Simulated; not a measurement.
# V_Li in LiF (Fm-3m), charge +1, part 2 of 2

How does the lattice of LiF (Fm-3m) respond to V_Li at charge +1, and which states lie at the filling edge? The model is a cell of 54 host atoms with 1 Li taken out.

Plane-wave PAW DFT, PBEsol and r2SCAN; relaxation and single points of a defect supercell at fixed charge in a uniform background.

So far: The structure; Relaxing the atoms, PBEsol.

## (3) Single point

Level of this step: plane-wave PAW DFT, PBEsol; single point of a charged defect supercell on the structure relaxed with PBEsol; PAW set soft_1.

The relaxed structure is kept and the sampling changed to a 2×2×2 shifted mesh. This run also reports how far each state near the gap is spread.

The sampling is now a 2×2×2 shifted mesh.

The input, qp1.point/input.yaml:

```yaml
crystal:
  checkpoint: "../qp1.relax_smeared.run"
  host: checkpoint
total_charge: 1
basis:
  ecutwfc: 420
  xc_grid: 2
hamiltonian:
  xc: pbesol
  pseudopotentials: { kind: paw, paw: { folder: soft_1 }, xc_functional: pbe }
kpoints:
  mp_grid: { grid: [2, 2, 2], shift: [0.5, 0.5, 0.5] }
scf:
  occupations: { method: fermi_dirac, width: 0.01 }
  max_iter: 80
output:
  forces: true
  eigenvalues: true
  charged_corrections:
    epsilon: 2.09
    static_epsilon: 9.46
    defect_position: [0.666667, 0.666667, 0.333333]
  eigenstates: { localisation: true }
  populations: true
  band_densities: [{ bands: [v1, v1] }, { bands: [c1, c1] }]
  write_density: true
  write_potential: true
  volumetric_format: npy
  elf: true
checkpoint:
  read: "../qp1.relax_smeared.run"
  write: "../qp1.point.run"
  compress: false
  write_wavefunctions: false
  write_every: 100000
```

On the command line:

```sh
$ dft run input.yaml --threads 4 --pin off --max-ram 7536MiB --backend cpu --events-out ev --progress --plain --runs-dir out
```

Numbers of over 12 decimals in the logs are rounded to 6 here.

What it wrote:

```text
[...]
crystal.checkpoint: the structure is that of <dir>, a `relax` run, at its step 5: its result, under pbesol at a charge of 1 e; 53 atoms read, 0 with a starting moment; crystal.structure_sha256 for this input is
[...]
Crystal: 53 atoms, lattice volume = 434.138 Å³
Basis set: ecut = 420 eV, 8441 PW (Γ), exchange–correlation on 120×120×120 points (8 copies of the dense FFT grid, shifted against one another)
Bands: 186, of which v1, the nominal top of the filled ones, is band 133 counted from 1 (132 counted from 0)
Symmetry: 1 space group operations
[...]
k-points: 4 of 8 (time reversal used)
[...]
Stability of the state it starts from, as read at its close in the unpolarized treatment: not read negative (Ritz values of 1 − χ₀K, real part plus size of imaginary part, from 1.0 to 1.0, by its mixing steps under no symmetry)
[...]
iter 1 solved again at ethr=1.89e-5 eV; its pass at ethr=3.10e-3 eV (dr2=5.02e-2 eV) is discarded
[...]
SCF iter   7: F=-26968.079020 eV  HF=-26968.079020 eV  |F-HF|=3.29e-9  |Δ(HF+E_count)|=   2.73e-7  Δρ=5.30e-6  dr2=8.21e-8  ethr=3.76e-11  ⟨swp⟩=19.0  Hψ=5265  notcnv=0
SCF 1 converged in 7 iterations: F = -26968.079020 eV  dr2 = 8.21e-8
[...]
SCF converged after 7 iterations
Free energy (F): -26968.079020 eV
[...]
Internal energy: -26968.061889 eV  (E = F + TS)
E sigma→0 (E₀):  -26968.070454 eV
Entropy (-TS):   -0.017132 eV (-0.323 meV/atom)
Fermi energy:    0.662260 eV
[...]
--- Forces (eV/Å), atoms counted from 1 ---
  atom   1  Li    -0.00636114    -0.00650054    -0.00000433
  atom   2  F     -0.00671052    -0.00651915    -0.00193698
  [... 18 atoms left out ...]
  atom  21  Li     0.00020993    -0.00166939     0.00039778
  [... 6 atoms left out ...]
  atom  28  F     -0.00294394    -0.00374577     0.01583064
  [... 3 atoms left out ...]
  atom  32  F     -0.00323189     0.01553178    -0.00371175
  [... 1 atom left out ...]
  atom  34  F     -0.01456688     0.00486336     0.00426663
  atom  35  Li     0.00050920     0.00063423    -0.00111709
  [... 8 atoms left out ...]
  atom  44  F      0.01578077    -0.00399583    -0.00276768
  [... 1 atom left out ...]
  atom  46  F      0.00518164    -0.01395775     0.00379152
  atom  47  Li     0.00042547     0.00066419    -0.00133413
  [... 2 atoms left out ...]
  atom  50  F      0.00448241     0.00367382    -0.01468643
  [... 1 atom left out ...]
  atom  52  Li    -0.00513226    -0.00536546    -0.00398487
  [... 1 atom left out ...]
  max |Σ_I F_I| component: 4.75e-5 eV/Å
--- Charged-cell corrections in eV (Makov–Payne, q = +1.000 e, ε = 2.090 of the electrons, 9.460 with the ions) ---
[...]
E_corr1          = +1.314032  (monopole, q²α_M/2εL)
  F Makov-Payne    = n/a  (the rows are of the electrons' constant alone; dft place-levels tells what screens the charge)
[...]
--- Band table (eV) ---
[...]
[... further k-points left out ...]
--- Löwdin populations: 53 sites ---
  site symbol       q [e]
     0     Li      2.2186
     1      F      7.6613
  [... 18 atoms left out ...]
    20     Li      2.2145
  [... 6 atoms left out ...]
    27      F      7.6303
  [... 3 atoms left out ...]
    31      F      7.6301
  [... 1 atom left out ...]
    33      F      7.6304
    34     Li      2.2145
  [... 8 atoms left out ...]
    43      F      7.6301
  [... 1 atom left out ...]
    45      F      7.6304
    46     Li      2.2145
  [... 2 atoms left out ...]
    49      F      7.6304
  [... 1 atom left out ...]
    51     Li      2.2146
  [... 1 atom left out ...]
  spilling = 0.005393 (of n_electrons = 266.000000)
--- Band densities, each state counted as filled ---
  window                                       electrons  max residual (eV)  cut levels
  bands: [v1, v1]                               2.000000             2.6e-9           1
  bands: [c1, c1]                               2.000000             3.3e-9           1
```

Run time: 30 s. Hardware: 4 threads of Arm Neoverse V1, shared host; peak memory 1.7 GiB.

Reading the cycles: dr2 is the Hartree energy of the density residual (eV), the measure of convergence; HF is the Harris–Foulkes estimate of the energy, which meets the free energy F at convergence.

Under PBEsol at a 2×2×2 shifted mesh the largest force component on this structure is 0.02 eV/Å.

From eigenstates.tsv, first k-point; energies on the run's zero. The participation number counts the atoms that a state is spread over, of 53; bands count from 0.

```csv
spin,band,energy (eV),occupation,participation,largest share on,share
both,128,0.530,2.00,22.4,F6,0.09
both,129,0.531,2.00,22.3,F6,0.09
both,130,0.608,1.99,14.4,F28,0.15
both,131,0.608,1.99,14.4,F32,0.12
both,132,0.673,0.50,24.7,F28,0.07
both,133,0.673,0.50,24.7,F32,0.07
both,134,10.132,0.00,52.9,F6,0.02
both,135,11.172,0.00,51.9,F6,0.02
both,136,11.583,0.00,48.0,F6,0.03
both,137,11.638,0.00,50.4,Li5,0.03
both,138,11.671,0.00,45.0,F14,0.04
```

Valence electrons by atom (Löwdin), nearest atoms first, with the excess over far atoms of the same element, which can also hold differences between inequivalent host sites (the log counts sites from 0):

```csv
atom,distance from the centre (Å),electrons,excess
F34,2.09,7.630,-0.039
F28,2.10,7.630,-0.039
F46,2.10,7.630,-0.039
F32,2.11,7.630,-0.040
F50,2.12,7.630,-0.039
F44,2.12,7.630,-0.040
Li35,2.75,2.215,-0.003
Li47,2.76,2.215,-0.003
```

Valence density in the ac plane at fractional y = 0.667, through the centre, with atoms of Li within 0.45 Å of it. It is the smooth field of the valence electrons, not physical close to the nuclei.

Ten steps, logarithmic in the rise over the least value, from '_' (0.0 e/Å³) to '@' (7.1 e/Å³), each cell a mean:
```
%%##::......::##@@##::........**%%##--......::**
==--..........::++++::........::====::........::
..........::..............::..............::....
................................................
....::..............::..............::..........
......::..............::......::......::......::
**--........--****::........==##**::........==##
@@**::......==%%@@##::......==@@@@**........==@@
@@##--......::##@@%%--......::##@@%%::......::##
++++::........::++**--........::++++::..........
..........::..............................::....
................................................
....::....................________..............
......::......::..........__________........::::
**::........==####--....______________......++##
@@**........==%%@@##::..________________....++@@
@@##::........**@@%%--....______________....--##
++==::........::++++::......____________......::
..........::..................__________........
................................____..__........
....::..............::..........................
::....::....::::......::....::--::..........::--
##--........==##**::........==####--........++%%
@@**........++@@@@**........==@@@@##........++@@
```
Columns run along a (8.5 Å), rows up along c (8.5 Å). Atoms in or near the plane, at fractional coordinates: Li at (0.99, 0.01), Li at (0.00, 0.33), Li at (0.00, 0.66), Li at (0.33, 0.00), Li at (0.34, 0.33), Li at (0.34, 0.66), Li at (0.67, 0.00), Li at (0.67, 0.66).

Electrostatic potential energy in the ac plane at fractional y = 0.667, through the centre, with atoms of Li within 0.45 Å of it. With pseudopotentials it is smooth inside the atoms' cores, unlike the true potential.

Ten even steps from '_' (-29 eV) to '@' (10 eV), each cell a mean:
```
__::**%%@@%%##--__..**%%@@@@##--__..**%%@@%%##--
++++##%%@@@@%%##====**%%@@@@%%##++++##%%@@@@%%##
%%%%%%@@@@@@@@%%%%##%%%%@@@@@@@@%%%%%%%%@@@@@@@@
@@@@@@@@@@@@@@@@@@@@@@@@@@@@@@@@@@@@@@@@@@@@@@@@
@@@@@@@@@@@@%%%%@@@@@@@@@@@@%%%%@@@@@@@@@@%%%%%%
##%%@@@@@@%%######%%@@@@@@%%####%%%%@@@@@@%%##**
--**%%@@@@%%++----**%%@@@@%%++::==##%%@@@@%%==::
__--##@@@@%%++..__::##%%@@%%==____--##@@@@%%++__
__..**%%@@@@##--____++%%@@%%##::__..**%%@@%%##--
====**%%@@@@%%##==--**%%@@@@%%**==--**%%@@@@%%##
%%%%%%%%@@@@@@%%%%##%%%%@@@@@@@@%%##%%%%@@@@@@%%
@@@@@@@@@@@@@@@@@@%%@@@@@@@@@@@@@@@@@@@@@@@@@@@@
@@@@@@@@@@%%%%%%%%@@@@@@@@@@@@@@@@@@@@@@@@%%%%%%
%%%%@@@@@@%%##**##%%@@@@@@@@@@@@@@@@@@@@@@%%##**
--##%%@@@@%%++::::**%%@@@@@@@@@@@@@@@@@@@@##==..
__--##@@@@%%++..__::##@@@@@@@@@@@@@@@@@@@@%%==__
__::**%%@@@@##--__..++%%@@@@@@@@@@@@@@@@@@@@##::
====##%%@@@@%%##++==**%%@@@@@@@@@@@@@@@@@@@@%%##
%%##%%%%@@@@@@@@%%##%%%%@@@@@@@@@@@@@@@@@@@@@@%%
@@@@@@@@@@@@@@@@@@@@@@@@@@@@@@@@@@@@@@@@@@@@@@@@
%%@@@@@@@@%%%%%%@@@@@@@@@@%%%%%%@@@@@@@@@@%%%%%%
##%%@@@@@@%%##**##%%@@@@@@%%****##%%@@@@@@%%**++
--**%%@@@@%%==::--**%%@@@@%%==..::**%%@@@@##==..
__--##@@@@%%==____--##@@@@%%++____::##@@@@%%==__
```
Columns run along a (8.5 Å; values clipped at the 3rd and 97th percentile), rows up along c (8.5 Å). Atoms in or near the plane, at fractional coordinates: Li at (0.99, 0.01), Li at (0.00, 0.33), Li at (0.00, 0.66), Li at (0.33, 0.00), Li at (0.34, 0.33), Li at (0.34, 0.66), Li at (0.67, 0.00), Li at (0.67, 0.66).

ELF in the ac plane at fractional y = 0.667, through the centre, with atoms of Li within 0.45 Å of it. It is the smooth field of the valence electrons, not physical close to the nuclei.

Ten even steps from '_' (0.00) to '@' (0.95), each cell a mean:
```
%%++__________==@@##__________--%%**__________==
....____....____::::____....____....____....____
________..::..__________..::..__________..::..__
____..____....______..____....______..____....__
__..::..__________..::..__________..::..________
____..::..__________..::..__________..::..______
==____..______==--____..____..++--____..____..**
@@==________..%%@@==________..@@@@--________..%%
@@**__________==@@%%__________++@@##__________==
::::____....____::--____....____--::____....____
________..::..__________......__________..::..__
____..____....______________..____________....__
__..::..____________....____________....________
____..::..__________....____________....________
--____..____..++==__________________________::**
@@--________..%%@@++________________________::@@
@@++__________--%%##__________________________++
::..____....____..::____....______________..____
________..::..__________......____________....__
____..____....______..____....____________....__
__..::..__________..::..____________....________
____..::..__________..::..__________....______..
==____..____..++==____..____..##++__________::##
@@--________::%%@@==________..%%@@++________::@@
```
Columns run along a (8.5 Å), rows up along c (8.5 Å). Atoms in or near the plane, at fractional coordinates: Li at (0.99, 0.01), Li at (0.00, 0.33), Li at (0.00, 0.66), Li at (0.33, 0.00), Li at (0.34, 0.33), Li at (0.34, 0.66), Li at (0.67, 0.00), Li at (0.67, 0.66).

## (4) Single point, r2SCAN

r2SCAN on the same structure is run to see how far the result rests on the functional, though not on the errors that semilocal functionals share; the sampling changes too, to one point at (¼, ¼, ¼), so differences hold both changes.

The sampling is now one point at (¼, ¼, ¼).

The input, qp1.r2scan/input.yaml:

```yaml
crystal:
  checkpoint: "../qp1.relax_smeared.run"
  host: checkpoint
total_charge: 1
basis:
  ecutwfc: 500
  xc_grid: 2
hamiltonian:
  xc: r2scan
  pseudopotentials: { kind: paw, paw: { folder: soft_1 } }
kpoints:
  mp_grid: { grid: [1, 1, 1], shift: [0.25, 0.25, 0.25] }
scf:
  occupations: { method: fermi_dirac, width: 0.01 }
  max_iter: 80
output:
  forces: true
  eigenvalues: true
  charged_corrections:
    epsilon: 2.09
    static_epsilon: 9.46
    defect_position: [0.666667, 0.666667, 0.333333]
checkpoint:
  write: "../qp1.r2scan.run"
  compress: false
  write_wavefunctions: false
  write_every: 100000
```

What it wrote:

```text
[...]
Crystal: 53 atoms, lattice volume = 434.138 Å³
Basis set: ecut = 500 eV, 11017 PW (Γ), exchange–correlation on 128×128×128 points (8 copies of the dense FFT grid, shifted against one another)
Bands: 186, of which v1, the nominal top of the filled ones, is band 133 counted from 1 (132 counted from 0)
Symmetry: 1 space group operations
[...]
k-points: 1
[...]
SCF iter   1: F=—  HF=-27273.714898 eV  |F-HF|=—  |Δ(HF+E_count)|=         —  Δρ=6.71e-2  dr2=1.23e1  dr2_τ=7.38e-1  ethr=3.10e-3  ⟨swp⟩=6.0  Hψ=805  notcnv=0  defer=13
[...]
SCF iter  31: F=-27282.428293 eV  HF=-27282.428293 eV  |F-HF|=3.96e-8  |Δ(HF+E_count)|=   6.23e-9  Δρ=4.97e-6  dr2=7.58e-8  dr2_τ=4.65e-9  ethr=3.76e-11  ⟨swp⟩=20.0  Hψ=1158  notcnv=0
SCF 1 converged in 31 iterations: F = -27282.428293 eV  dr2 = 7.58e-8
[...]
SCF converged after 31 iterations
Free energy (F): -27282.428293 eV
[...]
Internal energy: -27282.399356 eV  (E = F + TS)
E sigma→0 (E₀):  -27282.413824 eV
Entropy (-TS):   -0.028937 eV (-0.546 meV/atom)
Fermi energy:    0.143994 eV
[...]
--- Forces (eV/Å), atoms counted from 1 ---
  atom   1  Li     0.00031921     0.00161262    -0.01424506
  atom   2  F     -0.00708239    -0.00727449    -0.00075904
  [... 18 atoms left out ...]
  atom  21  Li     0.00165975    -0.00525492    -0.00070331
  [... 6 atoms left out ...]
  atom  28  F     -0.00009859    -0.00113841    -0.00084690
  [... 3 atoms left out ...]
  atom  32  F     -0.00041559    -0.00101762    -0.00117684
  [... 1 atom left out ...]
  atom  34  F      0.00334192     0.00231199     0.00170384
  atom  35  Li     0.00215773     0.00006010    -0.00456761
  [... 8 atoms left out ...]
  atom  44  F     -0.00128564    -0.00135857    -0.00012582
  [... 1 atom left out ...]
  atom  46  F      0.00268992     0.00290589     0.00110098
  atom  47  Li    -0.00097736     0.00386274    -0.00474757
  [... 2 atoms left out ...]
  atom  50  F      0.00195160     0.00099641     0.00248797
  [... 1 atom left out ...]
  atom  52  Li     0.00453907     0.00577201    -0.00607308
  [... 1 atom left out ...]
  max |Σ_I F_I| component: 1.01e-2 eV/Å
[...]
E_corr1          = +1.314032  (monopole, q²α_M/2εL)
[...]
--- Band table (eV) ---
[...]
```

Wall time 26 s (4 threads); peak memory 0.98 GiB.

Under r2SCAN at one point at (¼, ¼, ¼) the largest force component on this structure is 0.01 eV/Å. Filled and empty levels lie 0.00 eV apart, against 0.00 eV under PBEsol at the same k-points.

From the caveats of place-levels on the PBEsol run of this state at a 2×2×2 shifted mesh, each cut to its opening words:

- charge +1: it parts from the run at its places by a charge that spreads by about 3.1 Å along one vector (1.2 Å or more is wide), by its potential at epsilon 2.09, taken [...]
- charge +1: its alignment with the host at atomic sites is doubtful: the cell is too small to show whether the defect's potential has decayed: take a larger one

## (5) What came out

```json
{
 "charge": "+1",
 "total moment": "none, the run has no spin polarisation",
 "energy over the lowest state of this charge, uncorrected": "0.05 eV",
 "energy gained in the first finished relaxation of this state as set up": "0.51 eV, from the randomly displaced start",
 "largest displacement from the ideal sites (PBEsol)": "0.10 Å",
 "atoms nearest to the centre (PBEsol)": "F 2.09, F 2.10, F 2.10, F 2.11, F 2.12, F 2.12 Å",
 "states at the filling edge": "filled in part"
}
```

**Reading.** At charge +1 the cell relaxes by 0.51 eV from its start (a figure that depends in part on that start) in its first finished relaxation; after the last one (PBEsol) atoms stand up to 0.10 Å from the ideal sites. place-levels (PBEsol) holds charge +1 at 2 μB (lowest) and 0 μB (0.03 eV over the lowest), and puts (+1/0) at 0.00 eV (with band filling) above the valence top, with a gap of 9.06 eV. Another run of this charge, with another spin or start, lies 0.05 eV lower under PBEsol at a 2×2×2 shifted mesh, a margin that sampling or further relaxation can turn. The energy fell by 0.511 eV from the randomly displaced start; against the sites as typed, F28 ends farthest off, by 0.10 Å, once the mean shift is taken out. Under PBEsol at a 2×2×2 shifted mesh, some levels at the filling edge are filled in part, under a smearing of 0.01 eV. Fixed occupations did not converge here, and a width of 0.01 eV did. Limits: the images are only 8.5 Å apart; PBEsol makes the gap too small and tends to spread out bound carriers.

[Logs are printed without paths, hosts, clocks, repeated set-up lines and the standing remarks that a program may print on its own settings, such as how far it seeks lower states.]

[Hosts, paths, dates, database ids (printed as entryN), source tags and the programs' standing remarks are cut or masked in the printed files.]

[A defect's name tells the site on which it was built; relaxed atoms can leave that site.]

[For some hosts the program warned that the k-mesh of the response run may be too coarse for force constants and the static dielectric constant; such warnings are not shown here.]
